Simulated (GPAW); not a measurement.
# Li K-edge XANES of LiCuO2 (Pnnm), part 3 of 3

Aim: the near-edge shape at the Li K edge of LiCuO2 (Pnnm), and what the core hole does to it.

GPAW 26.7.0; X-ray absorption from dipole matrix elements to empty bands, plane-wave PAW LDA.

So far. Step 5 (Spectrum with FCH, Li atom 7): Main maxima below 24 eV (height): 6.3 eV (4.15), 9.6 eV (1.78) and 13.9 eV (0.98).  Step 5 (Spectrum with FCH, Li atom 7): The hole costs E(hole) − E(ground) = 48.26 eV, and the lowest empty level of the hole cell on the spectrum's mesh lies at 4.07 eV, which puts the zero at 52.32 eV.

### Step 6. Spectrum with XCH, Li atom 7

The holes are 5.5 Å apart. In GPAW the data set carries the hole's charge, so charge=0 means a charged cell and charge=-1 a neutral one. The excited electron is kept in the cell, where it fills the lowest empty states and screens the hole. After the field has converged, empty bands are computed with the density fixed and the dipole matrix elements are summed.

Changed against the first core-hole run: core hole to XCH, with the smearing that suits a partly filled band.

xas.py

```python
import numpy as np
from ase import Atoms
from ase.parallel import parprint, paropen
from gpaw import GPAW, PW, FermiDirac, Mixer, MixerDif, setup_paths
from gpaw.test import gen
setup_paths.insert(0, '.')
gen('Li', name='fch1s', xcname='LDA', corehole=(1, 0, 1), write_xml=True)
from gpaw.mpi import world
world.barrier()

atoms = Atoms('Cu4O8Li4',
    cell=[[0, 0, 5.512362],
     [5.149394, 0, 2.756181],
     [0, 5.338078, 2.756181]],
    scaled_positions=[[0.5, 0.5, 0.5],
     [0, 0.5, 0.5],
     [0.25, 0, 0],
     [0.75, 0, 0],
     [0.919992, 0.303601, 0.356415],
     [0.419992, 0.303601, 0.356415],
     [0.526407, 0.803601, 0.143585],
     [0.026407, 0.803601, 0.143585],
     [0.580008, 0.696399, 0.643585],
     [0.080008, 0.696399, 0.643585],
     [0.473593, 0.196399, 0.856415],
     [0.973593, 0.196399, 0.856415],
     [0, 0.5, 0],
     [0.5, 0.5, 0],
     [0.75, 0, 0.5],
     [0.25, 0, 0.5]],
    magmoms=[1.0, 1.0, -1.0, -1.0, 0.0, 0.0, 0.0, 0.0, 0.0, 0.0, 0.0, 0.0, 0.0, 0.0, 0.0, 0.0],
    pbc=True)
atoms.calc = calc = GPAW(legacy_gpaw=True, mode=PW(500, force_complex_dtype=True), xc='LDA', setups={12: 'fch1s'},
    kpts={'size': (3, 3, 3), 'gamma': True}, occupations=FermiDirac(0.04),
    charge=-1, mixer=MixerDif(0.05, 8, 50), maxiter=150,
    convergence={'density': 0.0001, 'eigenstates': 1e-6}, txt='scf.txt')
energy = atoms.get_potential_energy() + calc.get_reference_energy()
ef = calc.get_fermi_level()
out = dict(energy=energy, fermi=ef, forces=atoms.get_forces().tolist(), magmoms=atoms.get_magnetic_moments().tolist())
parprint(f'all-electron energy {energy:.4f} eV, Fermi level {ef:.4f} eV')
ev = np.array([[calc.get_eigenvalues(k, s) for k in range(len(calc.get_ibz_k_points()))] for s in range(calc.get_number_of_spins())])
out['homo'], out['lumo'], out['counts'] = ev[ev < ef].max(), ev[ev > ef].min(), sorted(set((ev < ef).sum((0, 2)).tolist()))
out['filled'] = (ev[:, 0] < ef).sum(1).tolist()

from ase.units import Ha
from gpaw.xas import dipole_matrix_elements
nb = int(calc.get_number_of_electrons() / 2) + 93
top, nb = nb, nb + 8 + nb // 12
nscf = calc.fixed_density(kpts={'size': (4, 4, 4), 'gamma': True}, nbands=nb,
    convergence={'bands': top, 'eigenstates': 5e-3}, maxiter=60, txt='nscf.txt')
cell = atoms.cell.array
ops = [cell.T @ U.T @ np.linalg.inv(cell.T) for U in nscf.wfs.kd.symmetry.op_scc]
filled = [48, 48]  # bands filled in the ground state, by spin
E = np.arange(-6, 34, 0.1)
fwhm = np.interp(E, [4, 25], [0.9, 3.5])
Y, X, zero, highest = 0, 0, 1e9, 1e9
for spin in range(nscf.get_number_of_spins()):
    wfs = nscf.wfs
    mine = wfs.bd.get_slice()  # this rank's bands
    A = dipole_matrix_elements(wfs.setups[12])
    eps = np.zeros((wfs.kd.nibzkpts, nb))
    d = np.zeros((3, A.shape[1], wfs.kd.nibzkpts, nb), complex)
    for kpt in wfs.kpt_u:
        if kpt.s == spin and 12 in kpt.P_ani:
            eps[kpt.k, mine] = kpt.eps_n * Ha
            d[:, :, kpt.k, mine] = (kpt.weight * wfs.nspins / 2) ** 0.5 * np.inner(A, kpt.P_ani[12])
    world.sum(eps)
    world.sum(d)
    T = np.einsum('amkn,bmkn->abkn', d, d.conj()).real
    T = sum(np.einsum('ai,ijkn,bj->abkn', R, T, R) for R in ops) / len(ops)
    empty = np.ones_like(eps, bool) & (np.arange(nb) >= filled[spin])
    zero, highest = min(zero, eps[empty].min()), min(highest, eps[:, top - 1].min())
    lines = [(eps, T, empty)] if spin == 0 else lines + [(eps, T, empty)]
for eps, T, empty in lines:
    f = np.einsum('aakn->akn', T).reshape(3, -1)
    x = eps.ravel() - zero
    w = np.interp(x, E, fwhm) / 2.35482
    g = np.exp(-0.5 * ((E[:, None] - x) / w) ** 2) / (w * (2 * np.pi) ** 0.5)
    Y = Y + (f * empty.ravel()) @ g.T
    X = X + (f * ~empty.ravel()) @ g.T
out.update(E=E.round(2).tolist(), xas=Y.tolist(), xes=X.tolist(), zero=zero, valid=highest - zero, nk=len(eps), nb=nb)
for i in range(0, len(E), 10):
    parprint(f'{E[i]:7.2f}', *(f'{v:10.3e}' for v in Y[:, i]))
import json
with paropen('out.json', 'w') as f:
    json.dump(out, f)
```

On the command line:

```bash
OMP_NUM_THREADS=1 mpirun -n 4 gpaw python xas.py
```

Numbers of over 12 decimals in the logs are rounded to 6 here.

What it wrote:

```text
Input parameters:
  charge: -1
  convergence: {density: 0.0001,
                eigenstates: 1e-06}
  kpts: {gamma: True,
         size: (3, 3, 3)}
  maxiter: 150
  mixer: {backend: pulay,
          beta: 0.05,
          method: difference,
          nmaxold: 8,
          weight: 50}
  mode: {ecut: 500.0,
         force_complex_dtype: True,
         name: pw}
  occupations: {fixmagmom: False,
[...]
2s:      -0.451969    -0.451984
2p:      -0.373048    -0.373160
*d:                   -0.093511
*f:                   -0.020693
-------------------------------
all-electron energy -196861.6748 eV, Fermi level 4.5835 eV
  -6.00  1.188e-58  1.998e-59  3.210e-61
  -5.00  2.797e-42  5.060e-43  1.523e-44
  -4.00  7.277e-29  1.495e-29  8.634e-31
  -3.00  2.160e-18  5.439e-19  6.134e-20
[...]
32.00  3.206e-03  3.208e-03  3.522e-03
  33.00  3.434e-03  3.131e-03  3.275e-03
[key lines of the parts left out:]
Converged after 18 iterations.
Dipole moment: (-0.000000, 0.000000, 0.000000) |e|*Ang
Free energy:   -102.998886
Fermi level: 4.58346
```

The job ended after 3.1 min (4 MPI ranks of Intel Xeon Platinum 8488C (Sapphire Rapids), shared host; peak memory 0.68 GiB; 12 min of CPU time).

| E (eV) | first run | this run |
| --- | --- | --- |
| -2.0 | 0.00 | 0.00 |
| -1.0 | 0.00 | 0.00 |
| 0.0 | 0.07 | 0.06 |
| 1.0 | 0.04 | 0.06 |
| 2.0 | 0.00 | 0.00 |
| 3.0 | 0.00 | 0.00 |
| 4.0 | 0.03 | 0.11 |
| 5.0 | 1.10 | 2.04 |
| 6.0 | 3.92 | 4.11 |
| 7.0 | 3.08 | 2.41 |
| 8.0 | 1.53 | 1.44 |
| 9.0 | 1.62 | 1.73 |
| 10.0 | 1.70 | 1.52 |
| 11.0 | 1.11 | 0.98 |
| 12.0 | 0.87 | 0.88 |
| 13.0 | 0.91 | 0.96 |
| 14.0 | 0.97 | 0.95 |
| 15.0 | 0.86 | 0.80 |
| 16.0 | 0.70 | 0.63 |
| 17.0 | 0.53 | 0.46 |
| 18.0 | 0.40 | 0.36 |
| 19.0 | 0.33 | 0.31 |
| 20.0 | 0.30 | 0.29 |
| 21.0 | 0.29 | 0.29 |
| 22.0 | 0.30 | 0.31 |
| 23.0 | 0.33 | 0.33 |
| 24.0 | 0.34 | 0.35 |
| 25.0 | 0.35 | 0.35 |
| 26.0 | 0.38 | 0.39 |
| 27.0 | 0.43 | 0.44 |
| 28.0 | 0.49 | 0.50 |
| 29.0 | 0.53 | 0.54 |
| 30.0 | 0.55 | 0.55 |
| 31.0 | 0.56 | 0.56 |
| 32.0 | 0.57 | 0.56 |

The scaled spectrum changes by 19 % r.m.s. A shift of -0.2 eV leaves 6 %. The highest intensity below 16 eV goes from 6.3 eV (4.15) to 6.0 eV (4.11).

The photon energy of the zero moves by +0.34 eV.

### Step 7. What the core hole does

Both curves are counted from their own zero, so only the shift of weight within the empty states shows.

| E (eV) | no hole | FCH |
| --- | --- | --- |
| -2.0 | 0.00 | 0.00 |
| -1.0 | 0.00 | 0.00 |
| 0.0 | 0.07 | 0.07 |
| 1.0 | 0.02 | 0.04 |
| 2.0 | 0.00 | 0.00 |
| 3.0 | 0.00 | 0.00 |
| 4.0 | 0.00 | 0.03 |
| 5.0 | 0.03 | 1.10 |
| 6.0 | 0.25 | 3.92 |
| 7.0 | 0.92 | 3.08 |
| 8.0 | 1.04 | 1.53 |
| 9.0 | 0.92 | 1.62 |
| 10.0 | 1.17 | 1.70 |
| 11.0 | 1.87 | 1.11 |
| 12.0 | 2.02 | 0.87 |
| 13.0 | 1.75 | 0.91 |
| 14.0 | 1.50 | 0.97 |
| 15.0 | 1.68 | 0.86 |
| 16.0 | 2.16 | 0.70 |
| 17.0 | 1.99 | 0.53 |
| 18.0 | 1.31 | 0.40 |
| 19.0 | 0.89 | 0.33 |
| 20.0 | 0.70 | 0.30 |
| 21.0 | 0.57 | 0.29 |
| 22.0 | 0.48 | 0.30 |
| 23.0 | 0.45 | 0.33 |
| 24.0 | 0.45 | 0.34 |
| 25.0 | 0.45 | 0.35 |
| 26.0 | 0.44 | 0.38 |
| 27.0 | 0.43 | 0.43 |
| 28.0 | 0.43 | 0.49 |
| 29.0 | 0.45 | 0.53 |
| 30.0 | 0.47 | 0.55 |
| 31.0 | 0.50 | 0.56 |
| 32.0 | 0.53 | 0.57 |

With each curve scaled to its own mean, the area from −2 to 6 eV with the hole is 3.1 against 0.2, and the centre of weight from −1 to 20 eV moves by -3.7 eV: the hole pulls the absorber's empty states down.

### Step 8. Results

- absorber and edge: Li K, atom 7 of the ground-state input (counted from 1)
- surroundings: 2 O at 2.15 Å and 4 O at 2.22 Å (distorted octahedral, site symmetry 2/m)
- highest intensity below 16 eV: 6.3 eV above the zero, height 4.15
- photon energy of the zero (spin-polarised hole, raw): 52.3 eV (LDA puts this hole about 1 eV below PBE, itself good to a few eV)

**Reading.** The Li K edge of atom 7, with 2 O at 2.15 Å and 4 O at 2.22 Å (distorted octahedral, site symmetry 2/m), has its highest intensity of the first 16 eV at 6.3 eV above the zero, near 59 eV in photon energy (LDA puts this hole about 1 eV below PBE, itself good to a few eV), 4.1 times the mean level of the first 20 eV (Gaussian full width 0.9 eV up to 4 eV, rising linearly to 3.5 eV at 25 eV). With each curve scaled to its own mean, the area from −2 to 6 eV with the hole is 3.1 against 0.2, and the centre of weight from −1 to 20 eV moves by -3.7 eV: the hole pulls the absorber's empty states down. Changing the core hole to XCH alters the shape by 19 % r.m.s., a modest effect on the whole. At the Li K edge of atom 7 polarisation matters most near 5.6 eV, where the curves differ by 4.3 on this scale. The hole lies in one spin channel, while the script sums the empty states of both and takes the lower zero; where the two channels are split, this blurs and shifts the curve. The starting moments shrank to 0.00 μB or less, so this is hardly a magnetic state. The holes are only 5.5 Å apart, so the shape is probably not converged with cell size; no larger cell was run here. The mesh is coarse (0.36 Å⁻¹ between points), so small maxima may be mesh ripples. Lifetime broadening is put in by hand, and intensities beyond about 20 eV depend on it and on the partial waves; weight that the partial waves miss at high energy is lost. The structure is a computed Materials Project entry and may be a hypothetical form.

[Banner, clock and machine lines of the logs are left out without a mark of their own.]

[Logs are printed without paths, hosts, clocks, repeated set-up lines and the standing remarks that a program may print on its own settings, such as how far it seeks lower states.]

[Hosts, paths, dates, database ids (printed as entryN), source tags and the programs' standing remarks are cut or masked in the printed files.]

[Lists of maxima count a maximum above −3 eV only where it reaches 4 % of the highest in the window and stands out from its surroundings by 2 % of it (1.5 % where it reaches 55 %); shoulders and weaker maxima are passed over, and of the rest the first, up to two pre-edge ones and the few strongest are named.]
